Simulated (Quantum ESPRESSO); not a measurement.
# BaZrO3 (Pm-3m): functionals and potentials for phonons

Aim: how far do the phonons of BaZrO3 (Pm-3m) hang on the functional and the potentials?

Main program and level: Quantum ESPRESSO 7.5; DFT LDA, scalar-relativistic, plane waves, PseudoDojo norm-conserving pseudopotentials.

**Measured values to reproduce.**

For BaZrO3, cubic perovskite (undoped submicron crystals from molten salt synthesis), “Excitation-Dependent Photoluminescence of BaZrO3:Eu3+ Crystals” (2022, pmc:9457899) gives, by XRD Rietveld refinement: lattice constant a (a, undoped) 4.1947 ± 0.0002 Å [submicron molten-salt powder; measurement temperature not stated].

“Broadband dielectric spectroscopy of Ba(Zr,Ti)O3: dynamics of relaxors and diffuse ferroelectrics” (2013, arxiv:1312.3131) quotes from earlier work for BaZrO3, cubic perovskite (ceramic, earlier study, 300 K): static dielectric constant (static permittivity) about 36 [polycrystalline ceramic; value quoted from the authors' earlier paper].

This is a report of a sequence of runs, with most program output left out.

In doubt: a PseudoDojo file used here is known to give poor structures and forces (steps 8, 9, 10, 11), so the values of those runs are not to be relied on.

## (1) The structure

It takes space group Pm-3m (No. 221, cubic). The conventional cell has a = 4.191 Å, b = 4.191 Å, c = 4.191 Å, α = 90.00°, β = 90.00°, γ = 90.00°. Nearest to Ba lie 12 O at 2.96 Å. Zr has 6 O at 2.10 Å nearest. O has 2 Zr at 2.10 Å and 4 Ba at 2.96 Å nearest. Farther neighbours and most contacts between anions are not listed.

## (2) A first look

A cheap run with smearing and empty bands tells whether the crystal has a gap, which decides between fixed occupations and smearing later on.

probe.in reads:

```
 &control
    calculation='scf',
    prefix='x',
    outdir='./tmp',
    pseudo_dir='./pseudo',
    tprnfor=.true.,
    tstress=.true.,
    verbosity='high',
 /
 &system
    ibrav=1,
    celldm(1)=7.9204847,
    nat=5,
    ntyp=3,
    ecutwfc=84.0,
    occupations='smearing',
    smearing='gaussian',
    degauss=0.01,
 /
 &electrons
    conv_thr=1.0d-07,
    mixing_beta=0.7,
    electron_maxstep=100,
 /
ATOMIC_SPECIES
 Ba    137.3270  Ba.upf
 Zr     91.2240  Zr.upf
 O      15.9990  O.upf
ATOMIC_POSITIONS crystal
 Ba     0.000000000   0.000000000   0.000000000
 Zr     0.500000000   0.500000000   0.500000000
 O      0.000000000   0.500000000   0.500000000
 O      0.500000000   0.000000000   0.500000000
 O      0.500000000   0.500000000   0.000000000
K_POINTS automatic
 4 4 4 0 0 0
```

On the command line:

```bash
OMP_NUM_THREADS=1 mpirun -n 8 pw.x -nk 8 -in probe.in > probe.out
```

It took 5.2 s on 8 MPI ranks of Arm Neoverse V2, shared host; 41 s of CPU time.

This step gave:

```yaml
volume_per_atom: 14.73 Å³
pressure: -4.918 GPa
gap_on_the_k_mesh: 3.104 eV
```

A gap of 3.1 eV opens on this mesh, so the crystal is taken as an insulator; the start stands at -4.9 GPa.

## (3) Relaxation

The relaxation runs at a cutoff a fifth above that of the response, since stress converges more slowly with the basis than frequencies do. Forces and stress are brought to rest with tight thresholds.

relax.in reads:

```
 &control
    calculation='vc-relax',
    prefix='x',
    outdir='./tmp',
    pseudo_dir='./pseudo',
    tprnfor=.true.,
    tstress=.true.,
    forc_conv_thr=2.0d-05,
    etot_conv_thr=1.0d-07,
    nstep=40,
 /
 &system
    ibrav=1,
    celldm(1)=7.9204847,
    nat=5,
    ntyp=3,
    ecutwfc=101,
    occupations='fixed',
    nbnd=22,
 /
 &electrons
    conv_thr=1.0d-11,
    mixing_beta=0.7,
    electron_maxstep=100,
 /
 &ions
 /
 &cell
    press_conv_thr=0.2,
 /
ATOMIC_SPECIES
 Ba    137.3270  Ba.upf
 Zr     91.2240  Zr.upf
 O      15.9990  O.upf
ATOMIC_POSITIONS crystal
 Ba     0.000000000   0.000000000   0.000000000
 Zr     0.500000000   0.500000000   0.500000000
 O      0.000000000   0.500000000   0.500000000
 O      0.500000000   0.000000000   0.500000000
 O      0.500000000   0.500000000   0.000000000
K_POINTS automatic
 6 6 6 0 0 0
```

On the command line:

```bash
OMP_NUM_THREADS=1 mpirun -n 8 pw.x -nk 8 -in relax.in > relax.out
```

Run time: 64 s. Hardware: 8 MPI ranks; 8.6 min of CPU time.

Relaxation path:

| step | energy less that of the first step (eV) | largest force (eV/Å) | pressure (GPa) | volume (Å³) |
| --- | --- | --- | --- | --- |
| 1 | 0.0000 | 0.0000 | -4.91 | 73.63 |
| 2 | -0.0333 | 0.0000 | -0.84 | 71.80 |
| 3 | -0.0343 | 0.0000 | 0.04 | 71.44 |
| 4 | -0.0343 | 0.0000 | 0.00 | 71.46 |
| 5 | -0.0343 | 0.0000 | 0.00 | 71.46 |
| 6 | -0.0342 | 0.0000 | 0.00 | 71.46 |

| conventional cell, symmetrised | before | after | change |
| --- | --- | --- | --- |
| a (Å) | 4.191 | 4.150 | -1.0 % |
| b (Å) | 4.191 | 4.150 | -1.0 % |
| c (Å) | 4.191 | 4.150 | -1.0 % |
| volume (Å³/atom) | 14.73 | 14.29 | -3.0 % |

Final coordinates:

```
CELL_PARAMETERS angstrom
4.14965 0.00000 0.00000
0.00000 4.14965 0.00000
0.00000 0.00000 4.14965
ATOMIC_POSITIONS crystal
Ba 0.00000 0.00000 0.00000
Zr 0.50000 0.50000 0.50000
O 0.00000 0.50000 0.50000
O 0.50000 0.00000 0.50000
O 0.50000 0.50000 0.00000
```

The last row of the table of steps is pw.x's closing run on a basis chosen anew for the final cell, so its energy can jump.

This step gave:

```yaml
volume_per_atom: 14.29 Å³
pressure: 0 GPa
gap_on_the_k_mesh: 3.173 eV
```

The volume changes by -3.0 % from the cell with which this run began.

## (4) Ground state

Perturbation theory inherits every error of the wavefunctions, so the threshold is set near the limit of the arithmetic. With a gap, occupations are fixed, which also allows the response to an electric field.

scf.in reads:

```
 &control
    calculation='scf',
    prefix='x',
    outdir='./tmp',
    pseudo_dir='./pseudo',
    tprnfor=.true.,
    tstress=.true.,
 /
 &system
    ibrav=1,
    celldm(1)=7.84169293,
    nat=5,
    ntyp=3,
    ecutwfc=84.0,
    occupations='fixed',
    nbnd=22,
 /
 &electrons
    conv_thr=1.0d-12,
    mixing_beta=0.7,
    electron_maxstep=100,
 /
ATOMIC_SPECIES
 Ba    137.3270  Ba.upf
 Zr     91.2240  Zr.upf
 O      15.9990  O.upf
ATOMIC_POSITIONS crystal
 Ba     0.000000000   0.000000000   0.000000000
 Zr     0.500000000   0.500000000   0.500000000
 O      0.000000000   0.500000000   0.500000000
 O      0.500000000   0.000000000   0.500000000
 O      0.500000000   0.500000000   0.000000000
K_POINTS automatic
 6 6 6 0 0 0
```

On the command line:

```bash
OMP_NUM_THREADS=1 mpirun -n 8 pw.x -nk 8 -in scf.in > scf.out
```

Run time: 11 s. Hardware: 8 MPI ranks; 88 s of CPU time.

Numbers from this step:

```
pressure : -0.02900 GPa
```

The cell stands at -0.029 GPa, close enough for phonons.

## (5) Zone-centre response

At q = 0 one unit cell holds all displacements; symmetry groups them into irreducible representations that are solved one by one. The response to a field gives ε∞ and the Born charges, which polar modes need.

ph.in reads:

```
phonons
 &inputph
    prefix='x',
    outdir='./tmp',
    fildyn='g.dyn',
    tr2_ph=1.0d-18,
    epsil=.true.,
 /
0.000000000000 0.000000000000 0.000000000000
```

On the command line:

```bash
OMP_NUM_THREADS=1 mpirun -n 8 ph.x -nk 8 -in ph.in > ph.out
```

Elapsed: 5.2 min, on 8 MPI ranks; 41 min of CPU time.

Numbers from this step:

| Item | Value |
| --- | --- |
| miss of the charge sum rule | 0.009800 e |
| largest acoustic frequency at the zone centre before the sum rule | 1.82 cm⁻¹ |
| highest optical zone-centre mode (no LO-TO term) | 524.5 cm⁻¹ |
| lowest optical zone-centre mode | 97.35 cm⁻¹ |
| mean high-frequency dielectric constant | 4.902 |
| largest Born charge in size (third of the trace) | 6.114 e |

Born charge (rows field, columns displacement), before the sum rule (e), principal values of the symmetric part by kind of site:

| atom | atoms with these values | low | middle | high | mean |
| --- | --- | --- | --- | --- | --- |
| Ba1 | 1 | 2.74 | 2.74 | 2.74 | 2.74 |
| Zr2 | 1 | 6.11 | 6.11 | 6.11 | 6.11 |
| O3 | 3 | -4.80 | -2.03 | -2.03 | -2.95 |

In full for Ba1:

```
2.74 0.00 0.00
0.00 2.74 0.00
0.00 0.00 2.74
```

High-frequency dielectric tensor:

```
4.90 0.00 0.00
0.00 4.90 0.00
0.00 0.00 4.90
```

The acoustic modes at Γ come out as far as 1.8 cm⁻¹ from zero, where they should vanish, a small numerical error; the Born charges miss their sum rule by 0.0098 e, which is good.

## (6) Modes with the sum rule

A rigid shift of the crystal must cost nothing, but grids and finite bases break this; the acoustic sum rule is imposed before the matrix is diagonalised again. With Born charges the intensities follow, and the static dielectric tensor.

dynmat.in reads:

```
 &input
    fildyn='g.dyn',
    asr='simple',
    fileig='dynmat.eig',
    lperm=.true.,
 /
```

On the command line:

```bash
dynmat.x -in dynmat.in > dynmat.out
```

The job ended after 0.47 s (1 thread).

Numbers from this step:

```yaml
lowest_optical_zone_centre_mode: 97.31 cm⁻¹
mean_static_dielectric_constant: 64.49
```

Unit eigenvectors of the mass-weighted matrix after the sum rule; no LO-TO term. The modes at Γ (shares of kinetic energy by element, %):

| mode | frequency (cm⁻¹) | symmetry | Ba % | Zr % | O % |
| --- | --- | --- | --- | --- | --- |
| 1 | 0.0 | acoustic | 50 | 33 | 17 |
| 2 | 0.0 | acoustic | 50 | 33 | 17 |
| 3 | 0.0 | acoustic | 50 | 33 | 17 |
| 4 | 97.3 | T1u | 42 | 9 | 49 |
| 5 | 97.3 | T1u | 42 | 9 | 49 |
| 6 | 97.3 | T1u | 42 | 9 | 49 |
| 7 | 172.3 | T2u | 0 | 0 | 100 |
| 8 | 172.3 | T2u | 0 | 0 | 100 |
| 9 | 172.3 | T2u | 0 | 0 | 100 |
| 10 | 194.0 | T1u | 8 | 56 | 36 |
| 11 | 194.0 | T1u | 8 | 56 | 36 |
| 12 | 194.0 | T1u | 8 | 56 | 36 |
| 13 | 524.5 | T1u | 0 | 2 | 97 |
| 14 | 524.5 | T1u | 0 | 2 | 97 |
| 15 | 524.5 | T1u | 0 | 2 | 97 |

Displacements in mode 4 (97.3 cm⁻¹), the largest set to 1:
```
Ba1 -0.08  0.04  0.48
Zr2  0.04 -0.02 -0.27
O3   0.09 -0.08 -1.00
O4   0.16 -0.05 -1.00
O5   0.16 -0.08 -0.58
```

Displacements in mode 13 (524.5 cm⁻¹), the largest set to 1:
```
Ba1  0.00 -0.01  0.00
Zr2  0.00 -0.07  0.00
O3   0.04 -0.26  0.00
O4  -0.01  1.00  0.00
O5  -0.01 -0.26  0.00
```

Degenerate modes summed, no LO-TO term. Lines of the infrared spectrum (strongest = 100):

| position (cm⁻¹) | lines merged | label | IR intensity, relative |
| --- | --- | --- | --- |
| 97 | 3 | T1u | 58 |
| 172 | 3 | T2u | 0.0 |
| 194 | 3 | T1u | 93 |
| 525 | 3 | T1u | 100 |

Static dielectric tensor (ions relaxed, fixed cell):

```
64.49  0.00  0.00
 0.00 64.49  0.00
 0.00  0.00 64.49
```

The rule moves no optical mode by more than 0.1 cm⁻¹.

## (7) Modes along a direction of q (1 0 0)

A longitudinal polar mode sets up a macroscopic field that stiffens it; the term hangs on the direction from which q goes to zero.

dynmat.in reads:

```
 &input
    fildyn='g.dyn',
    asr='simple',
    fileig='dynmat.eig',
    q(1)=1.0,
    q(2)=0.0,
    q(3)=0.0,
 /
```

On the command line:

```bash
dynmat.x -in dynmat.in > dynmat.out
```

Elapsed: 0.47 s, on 1 thread.

Read from the output:

```
highest mode moved by the LO-TO term : 714.0 cm⁻¹
```

Zone-centre frequencies as printed; negative means imaginary. Modes:

| mode | frequency (cm⁻¹) |
| --- | --- |
| 1 | 0 |
| 2 | 0 |
| 3 | 0 |
| 4 | 97.31 |
| 5 | 97.31 |
| 6 | 137.8 |
| 7 | 172.3 |
| 8 | 172.3 |
| 9 | 172.3 |
| 10 | 194 |
| 11 | 194 |
| 12 | 365.2 |
| 13 | 524.5 |
| 14 | 524.5 |
| 15 | 714 |

The field moves 3 modes; the highest of them now lies at 714 cm⁻¹, where the highest that moved away lay at 524.

## (8) Relaxing the cell and atoms, PBE, PseudoDojo NC

Each level has its own equilibrium cell, and frequencies belong to that cell.

The potential files change with the level, under the same file names as before.

This step: DFT PBE, scalar-relativistic, plane waves, PseudoDojo norm-conserving pseudopotentials (Quantum ESPRESSO 7.5).

relax.in: that of step 3 with these lines changed.

```diff
@@ -13,3 +13,3 @@
     ibrav=1,
-    celldm(1)=7.9204847,
+    celldm(1)=7.84169293,
     nat=5,
```

On the command line:

```bash
OMP_NUM_THREADS=1 mpirun -n 8 pw.x -nk 8 -in relax.in > relax.out
```

Wall time 71 s (8 MPI ranks); 9.5 min of CPU time.

Step by step:

| step | energy less that of the first step (eV) | largest force (eV/Å) | pressure (GPa) | volume (Å³) |
| --- | --- | --- | --- | --- |
| 1 | 0.0000 | 0.0000 | 9.57 | 71.46 |
| 2 | -0.1157 | 0.0000 | 1.24 | 75.00 |
| 3 | -0.1180 | 0.0000 | 0.11 | 75.56 |
| 4 | -0.1181 | 0.0000 | 0.00 | 75.61 |
| 5 | -0.1181 | 0.0000 | 0.00 | 75.61 |
| 6 | -0.1182 | 0.0000 | 0.00 | 75.61 |

| conventional cell, symmetrised | before | after | change |
| --- | --- | --- | --- |
| a (Å) | 4.150 | 4.229 | +1.9 % |
| b (Å) | 4.150 | 4.229 | +1.9 % |
| c (Å) | 4.150 | 4.229 | +1.9 % |
| volume (Å³/atom) | 14.29 | 15.12 | +5.8 % |

The relaxed structure:

```
CELL_PARAMETERS angstrom
4.22862 0.00000 0.00000
0.00000 4.22862 0.00000
0.00000 0.00000 4.22862
ATOMIC_POSITIONS crystal
Ba 0.00000 0.00000 0.00000
Zr 0.50000 0.50000 0.50000
O 0.00000 0.50000 0.50000
O 0.50000 0.00000 0.50000
O 0.50000 0.50000 0.00000
```

Read from the output:

```yaml
volume_per_atom: 15.12 Å³
pressure: 0 GPa
gap_on_the_k_mesh: 3.158 eV
```

The volume changes by +5.8 % from the cell with which this run began.

## (9) Self-consistent run for the response, PBE, PseudoDojo NC

scf.in: that of step 4 with these lines changed.

```diff
@@ -10,3 +10,3 @@
     ibrav=1,
-    celldm(1)=7.84169293,
+    celldm(1)=7.99093316,
     nat=5,
```

On the command line:

```bash
OMP_NUM_THREADS=1 mpirun -n 8 pw.x -nk 8 -in scf.in > scf.out
```

Wall time 9.8 s (8 MPI ranks); 78 s of CPU time.

Numbers from this step:

- pressure: -0.02300 GPa

## (10) Zone-centre response, PBE, PseudoDojo NC

It starts from a fresh copy of the ground state of step 9.

ph.in is that of step 5.

On the command line:

```bash
OMP_NUM_THREADS=1 mpirun -n 8 ph.x -nk 8 -in ph.in > ph.out
```

It took 5.8 min on 8 MPI ranks.

Numbers from this step:

* miss of the charge sum rule: 0.009260 e
* largest acoustic frequency at the zone centre before the sum rule: 17.94 cm⁻¹
* highest optical zone-centre mode (no LO-TO term): 472.0 cm⁻¹
* lowest optical zone-centre mode: 96.91 cm⁻¹
* mean high-frequency dielectric constant: 4.856
* largest Born charge in size (third of the trace): 6.128 e

Born charge (rows field, columns displacement), before the sum rule (e), principal values of the symmetric part by kind of site:

| atom | atoms with these values | low | middle | high | mean |
| --- | --- | --- | --- | --- | --- |
| Ba1 | 1 | 2.73 | 2.73 | 2.73 | 2.73 |
| Zr2 | 1 | 6.13 | 6.13 | 6.13 | 6.13 |
| O3 | 3 | -4.87 | -2.00 | -2.00 | -2.96 |

In full for O3:

```
-4.87  0.00  0.00
 0.00 -2.00  0.00
 0.00  0.00 -2.00
```

The acoustic modes at Γ come out as far as 17.9 cm⁻¹ from zero, where they should vanish, a sizeable error of basis and grid; the Born charges miss their sum rule by 0.0093 e, which is good.

## (11) Zone-centre analysis, PBE, PseudoDojo NC

dynmat.in reads:

```
 &input
    fildyn='g.dyn',
    asr='simple',
    fileig='dynmat.eig',
    lperm=.true.,
 /
```

On the command line:

```bash
dynmat.x -in dynmat.in > dynmat.out
```

It took 0.47 s on 1 thread.

Read from the output:

```yaml
highest_optical_zone_centre_mode_no_lo_to_term: 469.7 cm⁻¹
lowest_optical_zone_centre_mode: 91.54 cm⁻¹
mean_static_dielectric_constant: 75.06
```

(Part 1 of 2 ends here.)

[Host names and launcher messages were left out of these logs when they were recorded.]

[Logs are printed without paths, hosts, clocks, repeated set-up lines and the standing remarks that a program may print on its own settings, such as how far it seeks lower states.]

[Hosts, paths, dates, database ids (printed as entryN), source tags and the programs' standing remarks are cut or masked in the printed files.]
